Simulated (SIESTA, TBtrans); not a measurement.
# point contact of two Au(111) tips, apexes (Au and Au) 2.8 Å apart as built, 3 x 3 cell: electron transport, first of a series, part 3 of 4

The experiment to be met: in break junctions of the monovalent metals, Au among them, the last plateau before tunnelling lies close to 1 G0 and is taken as a one-atom contact (Quantum properties of atomic-sized conductors (review, 2002), arXiv cond-mat/0208239). Aim: the trend of the conductance over a series that starts from point contact of two Au(111) tips, apexes (Au and Au) 2.8 Å apart as built, 3 x 3 cell. The current runs along the third cell vector; the first and last atoms are layers of the leads.

SIESTA 5.4.2 and TBtrans 5.4.2; PBEsol, numerical atomic orbitals (SZP), PseudoDojo norm-conserving files converted to PSML; Green functions with half-infinite leads (the session's first sound run).

So far, transmission at the Fermi level: step 4 (transmission at zero bias, case apex distance 2.8 Å) 0.943; step 6 (another cell, case apex distance 2.95 Å) 0.939. Also open channels of the lead: step 4 7.69.

## Step 8: T(E) at 0 V, case apex distance 3.35 Å

This step: PBEsol, numerical atomic orbitals (SZP), PseudoDojo norm-conserving files converted to PSML; Hamiltonian of the periodic cell between leads' self-energies (TBtrans 5.4.2).

Input file TBT.fdf:

```
TS.Voltage 0 eV
TBT.HS DEV.TSHS
%block TBT.k
  4 0 0 0.0
  0 4 0 0.0
  0 0 1 0.0
%endblock TBT.k
%block TBT.Contour.line
  from -1.02 eV to 1.02 eV
  delta 0.04 eV
  method mid-rule
%endblock TBT.Contour.line
TBT.T.Bulk true
TBT.DOS.Gf true
TBT.T.Eig 3
TBT.Elecs.Eta 0.0001 eV
%include DEV.fdf
```

Command:

```sh
> OMP_NUM_THREADS=1 mpirun -n 4 tbtrans TBT.fdf > s2.tbt0.out
```

The log of the run:

```text
[set-up: chosen lines alone; mixer, timer, moment and ruler lines and repeats of a warning are left out throughout]
                           *  WELCOME TO TBtrans  *
reinit: Reading from file TBT.fdf
reinit: System Label: DEV
tbt: Number of transport k-points = 10
tbt: Electronic temperature (reference)             =  300.0000 K
tbt: No applied bias
tbt:           >> Electrodes <<
tbt: >> Left
tbt:   Chemical shift                               =    0.000000 eV
tbt:   Electronic temperature                       =  300.000000 K
[...]
tbt:   Electronic temperature                       =  300.000000 K
tbt:   Electrode self-energy imaginary Eta          =  0.1000E-03 eV
ts:              >> TBtrans contour <<
 Left principal cell is perfect!
 Right principal cell is perfect!
Region (17): [A]-device
  [ 28 -- 44 ]
  [ 1 -- 27 ]
  [ 28 -- 31 ]
  [ 45 -- 71 ]
  [ 33 -- 44 ]
Region (3): [TRI] device region
tbt: [memory] sum of electrode and sparse: 26.655 MB
tbt: Estimated file size of DEV.TBT.nc: 1.818 MB
[...]
Currents (ensure entire Fermi function window):
Left -> Right, V [V] / I [A]:  0.00000     V /  0.00000     A
Left -> Right, V [V] / P [W]:  0.00000     V /  0.00000     W
```

Run time: 9.6 min. Hardware: 4 MPI ranks of Arm Neoverse V1, shared host; peak memory 0.39 GiB.

One spin. The transmission by energy, zero at the Fermi level:

energy (eV), transmission and a bar from the least value:
```
   -1.000      0.392 
   -0.920      0.426 ##
   -0.800      0.482 ######
   -0.720      0.526 ########
   -0.600      0.532 #########
   -0.520      0.576 ############
   -0.440      0.658 #################
   -0.320      0.673 ##################
   -0.240      0.717 #####################
   -0.160      0.762 #######################
   -0.040      0.821 ###########################
    0.000      0.838 ############################
    0.040      0.854 #############################
    0.080      0.867 ##############################
    0.160      0.721 #####################
    0.240      0.602 #############
    0.320      0.604 #############
    0.440      0.628 ###############
    0.520      0.649 ################
    0.600      0.672 ##################
    0.720      0.715 ####################
    0.800      0.749 #######################
    0.920      0.814 ###########################
    1.000      0.864 ##############################
```

The conductance is 0.836 G0, 11 % under that of the case apex distance 2.8 Å. At the Fermi level one eigenchannel carries it, with T = 0.83 (means over the transverse mesh).

## Step 9: The junction at zero bias, case apex distance 3.85 Å

This step: PBEsol, numerical atomic orbitals (SZP), PseudoDojo norm-conserving files converted to PSML; periodic run of the junction (SIESTA 5.4.2).

Changed here: apex distance 3.85 Å.

Input file DEV.fdf:

```
SystemLabel DEV
NumberOfAtoms 71
NumberOfSpecies 1
%block ChemicalSpeciesLabel
  1 79 Au
%endblock ChemicalSpeciesLabel
LatticeConstant 1.0 Ang
%block LatticeVectors
  8.845906 0.000000 0.000000
  4.422953 7.660779 0.000000
  0.000000 0.000000 27.684751
%endblock LatticeVectors
AtomicCoordinatesFormat Ang
%block AtomicCoordinatesAndAtomicSpecies
  0.000000 0.000000 1.203775 1
  1.474318 2.553593 1.203775 1
  2.948635 5.107186 1.203775 1
  2.948635 0.000000 1.203775 1
  4.422953 2.553593 1.203775 1
  5.897271 5.107186 1.203775 1
  5.897271 0.000000 1.203775 1
  7.371588 2.553593 1.203775 1
  8.845906 5.107186 1.203775 1
  1.474318 0.851198 3.611326 1
  2.948635 3.404791 3.611326 1
  4.422953 5.958384 3.611326 1
  4.422953 0.851198 3.611326 1
  5.897271 3.404791 3.611326 1
  7.371588 5.958384 3.611326 1
  7.371588 0.851198 3.611326 1
  8.845906 3.404791 3.611326 1
  10.320223 5.958384 3.611326 1
  2.948635 1.702395 6.018877 1
  4.422953 4.255988 6.018877 1
  5.897271 6.809581 6.018877 1
  5.897271 1.702395 6.018877 1
  7.371588 4.255988 6.018877 1
  8.845906 6.809581 6.018877 1
  8.845906 1.702395 6.018877 1
  10.320223 4.255988 6.018877 1
  11.794541 6.809581 6.018877 1
  5.897271 5.107186 8.426427 1
  4.422953 2.553593 8.426427 1
  7.371588 2.553593 8.426427 1
  5.897271 3.404791 10.713600 1
  5.897271 3.404791 14.563600 1
  5.897271 5.107186 16.850773 1
  4.422953 2.553593 16.850773 1
  7.371588 2.553593 16.850773 1
  2.948635 1.702395 19.258324 1
  4.422953 4.255988 19.258324 1
  5.897271 6.809581 19.258324 1
  5.897271 1.702395 19.258324 1
  7.371588 4.255988 19.258324 1
  8.845906 6.809581 19.258324 1
  8.845906 1.702395 19.258324 1
  10.320223 4.255988 19.258324 1
  11.794541 6.809581 19.258324 1
  0.000000 0.000000 21.665875 1
  1.474318 2.553593 21.665875 1
  2.948635 5.107186 21.665875 1
  2.948635 0.000000 21.665875 1
  4.422953 2.553593 21.665875 1
  5.897271 5.107186 21.665875 1
  5.897271 0.000000 21.665875 1
  7.371588 2.553593 21.665875 1
  8.845906 5.107186 21.665875 1
  1.474318 0.851198 24.073425 1
  2.948635 3.404791 24.073425 1
  4.422953 5.958384 24.073425 1
  4.422953 0.851198 24.073425 1
  5.897271 3.404791 24.073425 1
  7.371588 5.958384 24.073425 1
  7.371588 0.851198 24.073425 1
  8.845906 3.404791 24.073425 1
  10.320223 5.958384 24.073425 1
  2.948635 1.702395 26.480976 1
  4.422953 4.255988 26.480976 1
  5.897271 6.809581 26.480976 1
  5.897271 1.702395 26.480976 1
  7.371588 4.255988 26.480976 1
  8.845906 6.809581 26.480976 1
  8.845906 1.702395 26.480976 1
  10.320223 4.255988 26.480976 1
  11.794541 6.809581 26.480976 1
%endblock AtomicCoordinatesAndAtomicSpecies
XC.Functional GGA
XC.Authors PBEsol
PAO.BasisSize SZP
PAO.EnergyShift 0.01 Ry
PAO.SplitNorm 0.15
Mesh.Cutoff 300 Ry
ElectronicTemperature 300 K
Spin non-polarized
MaxSCFIterations 200
SCF.MustConverge true
SCF.DM.Tolerance 0.0001
SCF.H.Tolerance 0.001 eV
SCF.Mixer.Method Pulay
SCF.Mixer.Weight 0.05
SCF.Mixer.History 10
WriteMullikenPop 1
%block kgrid.MonkhorstPack
  4 0 0 0.0
  0 4 0 0.0
  0 0 2 0.0
%endblock kgrid.MonkhorstPack
%block TS.Elecs
  Left
  Right
%endblock TS.Elecs
%block TS.Elec.Left
  HS ELEC.TSHS
  chemical-potential Left
  semi-inf-direction -A3
  electrode-position 1
  bulk false
  Eta 0.0001 eV
  Out-of-core true
  tbt.Out-of-core false
%endblock TS.Elec.Left
%block TS.Elec.Right
  HS ELEC.TSHS
  chemical-potential Right
  semi-inf-direction +A3
  electrode-position end -1
  bulk false
  Eta 0.0001 eV
  Out-of-core true
  tbt.Out-of-core false
%endblock TS.Elec.Right
%block TS.ChemPots
  Left
  Right
%endblock TS.ChemPots
%block TS.ChemPot.Left
  mu V/2
  contour.eq
    begin
      C-Left
      T-Left
    end
%endblock TS.ChemPot.Left
%block TS.Contour.C-Left
  part circle
  from -130.0 eV + V/2 to -10 kT + V/2
  points 40
  method g-legendre
%endblock TS.Contour.C-Left
%block TS.Contour.T-Left
  part tail
  from prev to inf
  points 10
  method g-fermi
%endblock TS.Contour.T-Left
%block TS.ChemPot.Right
  mu -V/2
  contour.eq
    begin
      C-Right
      T-Right
    end
%endblock TS.ChemPot.Right
%block TS.Contour.C-Right
  part circle
  from -130.0 eV - V/2 to -10 kT - V/2
  points 40
  method g-legendre
%endblock TS.Contour.C-Right
%block TS.Contour.T-Right
  part tail
  from prev to inf
  points 10
  method g-fermi
%endblock TS.Contour.T-Right
TS.Elecs.Neglect.Principal true
TS.Contours.Eq.Pole 2.5 eV
%block TS.Contours.nEq
  neq
%endblock TS.Contours.nEq
%block TS.Contour.nEq.neq
  part line
  from -|V|/2 - 5 kT to |V|/2 + 5 kT
  delta 0.02 eV
  method mid-rule
%endblock TS.Contour.nEq.neq
SaveElectrostaticPotential true
DM.UseSaveDM true
SolutionMethod diagon
TS.HS.Save true
```

Command:

```sh
> OMP_NUM_THREADS=1 mpirun -n 4 siesta DEV.fdf > s3.scf0.out
```

The log of the run:

```text
[...]
initatomlists: Number of atoms, orbitals, and projectors:     71   923  1775
siesta: k-grid: Number of k-points = 23
Attempting to read DM from file... Failed...
InitMesh: MESH = 80 x 80 x 300 = 1920000
[...]
iscf     Eharris(eV)        E_KS(eV)     FreeEng(eV)     dDmax    Ef(eV) dHmax(eV)
[...]
scf:   19  -284669.021339  -284669.021351  -284669.070321  0.000044 -2.308997  0.003941
   scf:   20  -284669.021289  -284669.021321  -284669.070335  0.000055 -2.309580  0.001831
   scf:   21  -284669.021312  -284669.021317  -284669.070336  0.000018 -2.309716  0.001511
   scf:   22  -284669.021310  -284669.021314  -284669.070339  0.000029 -2.310093  0.000661
[...]
SCF Convergence by DM+H criterion
max |DM_out - DM_in|         :     0.0000290208
max |H_out - H_in|      (eV) :     0.0006607660
SCF cycle converged after 22 iterations
siesta:         Total = -284669.021314
siesta:         Fermi =      -2.310093
dhscf: Vacuum level (max, mean) =    1.531866    1.081833 eV
Job completed
```

Wall time 9.6 min (4 MPI ranks); peak memory 1.2 GiB.

The largest force on an atom between the electrode layers is 2.6 eV/Å, so this geometry lies well off its minimum at this level.

## Step 10: T(E) at 0 V, case apex distance 3.85 Å

This step: PBEsol, numerical atomic orbitals (SZP), PseudoDojo norm-conserving files converted to PSML; Hamiltonian of the periodic cell between leads' self-energies (TBtrans 5.4.2).

TBT.fdf is that of step 8.

Command:

```sh
> OMP_NUM_THREADS=1 mpirun -n 4 tbtrans TBT.fdf > s3.tbt0.out
```

The log of the run:

```text
[set-up: chosen lines alone; mixer, timer, moment and ruler lines and repeats of a warning are left out throughout]
                           *  WELCOME TO TBtrans  *
reinit: Reading from file TBT.fdf
reinit: System Label: DEV
tbt: Number of transport k-points = 10
tbt: Electronic temperature (reference)             =  300.0000 K
tbt: No applied bias
tbt:           >> Electrodes <<
tbt: >> Left
tbt:   Chemical shift                               =    0.000000 eV
tbt:   Electronic temperature                       =  300.000000 K
[...]
tbt:   Electronic temperature                       =  300.000000 K
tbt:   Electrode self-energy imaginary Eta          =  0.1000E-03 eV
ts:              >> TBtrans contour <<
 Left principal cell is perfect!
 Right principal cell is perfect!
Region (17): [A]-device
  [ 28 -- 44 ]
  [ 1 -- 27 ]
  [ 28 -- 31 ]
  [ 45 -- 71 ]
  [ 33 -- 44 ]
Region (3): [TRI] device region
tbt: [memory] sum of electrode and sparse: 26.654 MB
tbt: Estimated file size of DEV.TBT.nc: 1.818 MB
[...]
Currents (ensure entire Fermi function window):
Left -> Right, V [V] / I [A]:  0.00000     V /  0.00000     A
Left -> Right, V [V] / P [W]:  0.00000     V /  0.00000     W
```

Wall time 9.5 min (4 MPI ranks); peak memory 0.39 GiB.

One spin. The transmission by energy, zero at the Fermi level:

| energy (eV) | transmission |
| --- | --- |
| -1.000 | 0.168 |
| -0.960 | 0.177 |
| -0.880 | 0.196 |
| -0.840 | 0.207 |
| -0.800 | 0.219 |
| -0.720 | 0.248 |
| -0.680 | 0.287 |
| -0.640 | 0.275 |
| -0.560 | 0.297 |
| -0.520 | 0.337 |
| -0.440 | 0.316 |
| -0.400 | 0.328 |
| -0.360 | 0.344 |
| -0.280 | 0.382 |
| -0.240 | 0.403 |
| -0.200 | 0.425 |
| -0.120 | 0.471 |
| -0.080 | 0.494 |
| -0.040 | 0.518 |
| 0.000 | 0.542 |
| 0.040 | 0.567 |
| 0.080 | 0.596 |
| 0.120 | 0.648 |
| 0.200 | 0.369 |
| 0.240 | 0.372 |
| 0.280 | 0.380 |
| 0.360 | 0.399 |
| 0.400 | 0.409 |
| 0.440 | 0.419 |
| 0.520 | 0.439 |
| 0.560 | 0.449 |
| 0.640 | 0.470 |
| 0.680 | 0.480 |
| 0.720 | 0.490 |
| 0.800 | 0.511 |
| 0.840 | 0.522 |
| 0.880 | 0.533 |
| 0.960 | 0.556 |
| 1.000 | 0.568 |

The conductance is 0.542 G0, 0.58 times that of the case apex distance 2.8 Å. At the Fermi level one eigenchannel carries it, with T = 0.54 (means over the transverse mesh).

## Step 11: Self-consistent junction, 0 V, case apex distance 4.45 Å

This step: PBEsol, numerical atomic orbitals (SZP), PseudoDojo norm-conserving files converted to PSML; periodic run of the junction (SIESTA 5.4.2).

Changed here: apex distance 4.45 Å.

DEV.fdf, as its differences from that of step 9:

```diff
@@ -10,3 +10,3 @@
   4.422953 7.660779 0.000000
-  0.000000 0.000000 27.684751
+  0.000000 0.000000 28.284751
 %endblock LatticeVectors
@@ -45,42 +45,42 @@
   5.897271 3.404791 10.713600 1
-  5.897271 3.404791 14.563600 1
-  5.897271 5.107186 16.850773 1
-  4.422953 2.553593 16.850773 1
-  7.371588 2.553593 16.850773 1
-  2.948635 1.702395 19.258324 1
-  4.422953 4.255988 19.258324 1
-  5.897271 6.809581 19.258324 1
-  5.897271 1.702395 19.258324 1
-  7.371588 4.255988 19.258324 1
-  8.845906 6.809581 19.258324 1
-  8.845906 1.702395 19.258324 1
-  10.320223 4.255988 19.258324 1
-  11.794541 6.809581 19.258324 1
-  0.000000 0.000000 21.665875 1
-  1.474318 2.553593 21.665875 1
-  2.948635 5.107186 21.665875 1
-  2.948635 0.000000 21.665875 1
-  4.422953 2.553593 21.665875 1
-  5.897271 5.107186 21.665875 1
-  5.897271 0.000000 21.665875 1
-  7.371588 2.553593 21.665875 1
-  8.845906 5.107186 21.665875 1
-  1.474318 0.851198 24.073425 1
-  2.948635 3.404791 24.073425 1
-  4.422953 5.958384 24.073425 1
-  4.422953 0.851198 24.073425 1
-  5.897271 3.404791 24.073425 1
-  7.371588 5.958384 24.073425 1
-  7.371588 0.851198 24.073425 1
-  8.845906 3.404791 24.073425 1
-  10.320223 5.958384 24.073425 1
-  2.948635 1.702395 26.480976 1
-  4.422953 4.255988 26.480976 1
-  5.897271 6.809581 26.480976 1
-  5.897271 1.702395 26.480976 1
-  7.371588 4.255988 26.480976 1
-  8.845906 6.809581 26.480976 1
-  8.845906 1.702395 26.480976 1
-  10.320223 4.255988 26.480976 1
-  11.794541 6.809581 26.480976 1
+  5.897271 3.404791 15.163600 1
+  5.897271 5.107186 17.450773 1
+  4.422953 2.553593 17.450773 1
+  7.371588 2.553593 17.450773 1
+  2.948635 1.702395 19.858324 1
+  4.422953 4.255988 19.858324 1
+  5.897271 6.809581 19.858324 1
+  5.897271 1.702395 19.858324 1
+  7.371588 4.255988 19.858324 1
+  8.845906 6.809581 19.858324 1
+  8.845906 1.702395 19.858324 1
+  10.320223 4.255988 19.858324 1
+  11.794541 6.809581 19.858324 1
+  0.000000 0.000000 22.265875 1
+  1.474318 2.553593 22.265875 1
+  2.948635 5.107186 22.265875 1
+  2.948635 0.000000 22.265875 1
+  4.422953 2.553593 22.265875 1
+  5.897271 5.107186 22.265875 1
+  5.897271 0.000000 22.265875 1
+  7.371588 2.553593 22.265875 1
+  8.845906 5.107186 22.265875 1
+  1.474318 0.851198 24.673425 1
+  2.948635 3.404791 24.673425 1
+  4.422953 5.958384 24.673425 1
+  4.422953 0.851198 24.673425 1
+  5.897271 3.404791 24.673425 1
+  7.371588 5.958384 24.673425 1
+  7.371588 0.851198 24.673425 1
+  8.845906 3.404791 24.673425 1
+  10.320223 5.958384 24.673425 1
+  2.948635 1.702395 27.080976 1
+  4.422953 4.255988 27.080976 1
+  5.897271 6.809581 27.080976 1
+  5.897271 1.702395 27.080976 1
+  7.371588 4.255988 27.080976 1
+  8.845906 6.809581 27.080976 1
+  8.845906 1.702395 27.080976 1
+  10.320223 4.255988 27.080976 1
+  11.794541 6.809581 27.080976 1
 %endblock AtomicCoordinatesAndAtomicSpecies
```

Command:

```sh
> OMP_NUM_THREADS=1 mpirun -n 4 siesta DEV.fdf > s4.scf0.out
```

The log of the run:

```text
[...]
initatomlists: Number of atoms, orbitals, and projectors:     71   923  1775
siesta: k-grid: Number of k-points = 23
Attempting to read DM from file... Failed...
InitMesh: MESH = 80 x 80 x 300 = 1920000
[...]
iscf     Eharris(eV)        E_KS(eV)     FreeEng(eV)     dDmax    Ef(eV) dHmax(eV)
[...]
scf:   19  -284668.728236  -284668.728296  -284668.777934  0.000080 -2.291723  0.002469
   scf:   20  -284668.728267  -284668.728282  -284668.777937  0.000018 -2.291925  0.001495
   scf:   21  -284668.728267  -284668.728275  -284668.777939  0.000015 -2.292019  0.001110
   scf:   22  -284668.728258  -284668.728267  -284668.777940  0.000015 -2.292139  0.000871
[...]
SCF Convergence by DM+H criterion
max |DM_out - DM_in|         :     0.0000145805
max |H_out - H_in|      (eV) :     0.0008705348
SCF cycle converged after 22 iterations
siesta:         Total = -284668.728267
siesta:         Fermi =      -2.292139
dhscf: Vacuum level (max, mean) =    1.519146    0.954258 eV
Job completed
```

Wall time 9.6 min (4 MPI ranks); peak memory 1.3 GiB.

The largest force on an atom between the electrode layers is 3.2 eV/Å, so this geometry lies far from its minimum at this level.

## Step 12: Transmission at zero bias, case apex distance 4.45 Å

This step: PBEsol, numerical atomic orbitals (SZP), PseudoDojo norm-conserving files converted to PSML; Hamiltonian of the periodic cell between leads' self-energies (TBtrans 5.4.2).

TBT.fdf is that of step 10.

Command:

```sh
> OMP_NUM_THREADS=1 mpirun -n 4 tbtrans TBT.fdf > s4.tbt0.out
```

The log of the run:

```text
[set-up: chosen lines alone; mixer, timer, moment and ruler lines and repeats of a warning are left out throughout]
                           *  WELCOME TO TBtrans  *
reinit: Reading from file TBT.fdf
reinit: System Label: DEV
tbt: Number of transport k-points = 10
tbt: Electronic temperature (reference)             =  300.0000 K
tbt: No applied bias
tbt:           >> Electrodes <<
tbt: >> Left
tbt:   Chemical shift                               =    0.000000 eV
tbt:   Electronic temperature                       =  300.000000 K
[...]
tbt:   Electronic temperature                       =  300.000000 K
tbt:   Electrode self-energy imaginary Eta          =  0.1000E-03 eV
ts:              >> TBtrans contour <<
 Left principal cell is perfect!
 Right principal cell is perfect!
Region (17): [A]-device
  [ 28 -- 44 ]
  [ 1 -- 27 ]
  [ 28 -- 31 ]
  [ 45 -- 71 ]
  [ 33 -- 44 ]
Region (4): [TRI] device region
tbt: [memory] sum of electrode and sparse: 26.635 MB
tbt: Estimated file size of DEV.TBT.nc: 1.818 MB
[...]
Currents (ensure entire Fermi function window):
Left -> Right, V [V] / I [A]:  0.00000     V /  0.00000     A
Left -> Right, V [V] / P [W]:  0.00000     V /  0.00000     W
```

Run time: 9.5 min. Hardware: 4 MPI ranks; peak memory 0.39 GiB.

One spin. Transmission against energy, zero at the Fermi level:

| energy (eV) | transmission |
| --- | --- |
| -1.000 | 0.0407 |
| -0.920 | 0.0457 |
| -0.880 | 0.0485 |
| -0.800 | 0.0548 |
| -0.720 | 0.0611 |
| -0.640 | 0.123 |
| -0.600 | 0.125 |
| -0.520 | 0.0821 |
| -0.440 | 0.0835 |
| -0.360 | 0.0941 |
| -0.320 | 0.100 |
| -0.240 | 0.115 |
| -0.160 | 0.132 |
| -0.120 | 0.141 |
| -0.040 | 0.161 |
| 0.000 | 0.172 |
| 0.040 | 0.183 |
| 0.120 | 0.207 |
| 0.160 | 0.112 |
| 0.240 | 0.114 |
| 0.320 | 0.123 |
| 0.360 | 0.128 |
| 0.440 | 0.138 |
| 0.520 | 0.148 |
| 0.600 | 0.158 |
| 0.640 | 0.162 |
| 0.720 | 0.171 |
| 0.800 | 0.179 |
| 0.880 | 0.185 |
| 0.920 | 0.188 |
| 1.000 | 0.191 |

The conductance is 0.172 G0, 0.18 times that of the case apex distance 2.8 Å. At the Fermi level one eigenchannel carries it, with T = 0.17 (means over the transverse mesh). The thermopower is negative, since T(E) rises through the Fermi level. By hand: Mott's formula S = −(π²k²T/3e) d ln T/dE has the factor 7.33 µV/K × eV at 300 K; T(−0.05 eV) = 0.1588 and T(+0.05 eV) = 0.1866 give a slope of 1.61 per eV and S ≈ -11.8 µV/K, against -9.99 from the full integral.

(Part 3 of 4 ends here.)

[Logs are printed without paths, hosts, clocks, repeated set-up lines and the standing remarks that a program may print on its own settings, such as how far it seeks lower states.]

[Hosts, paths, dates, database ids (printed as entryN), source tags and the programs' standing remarks are cut or masked in the printed files.]

[The hand estimate by Mott's formula is printed only where it lies within 25 % of the full integral.]
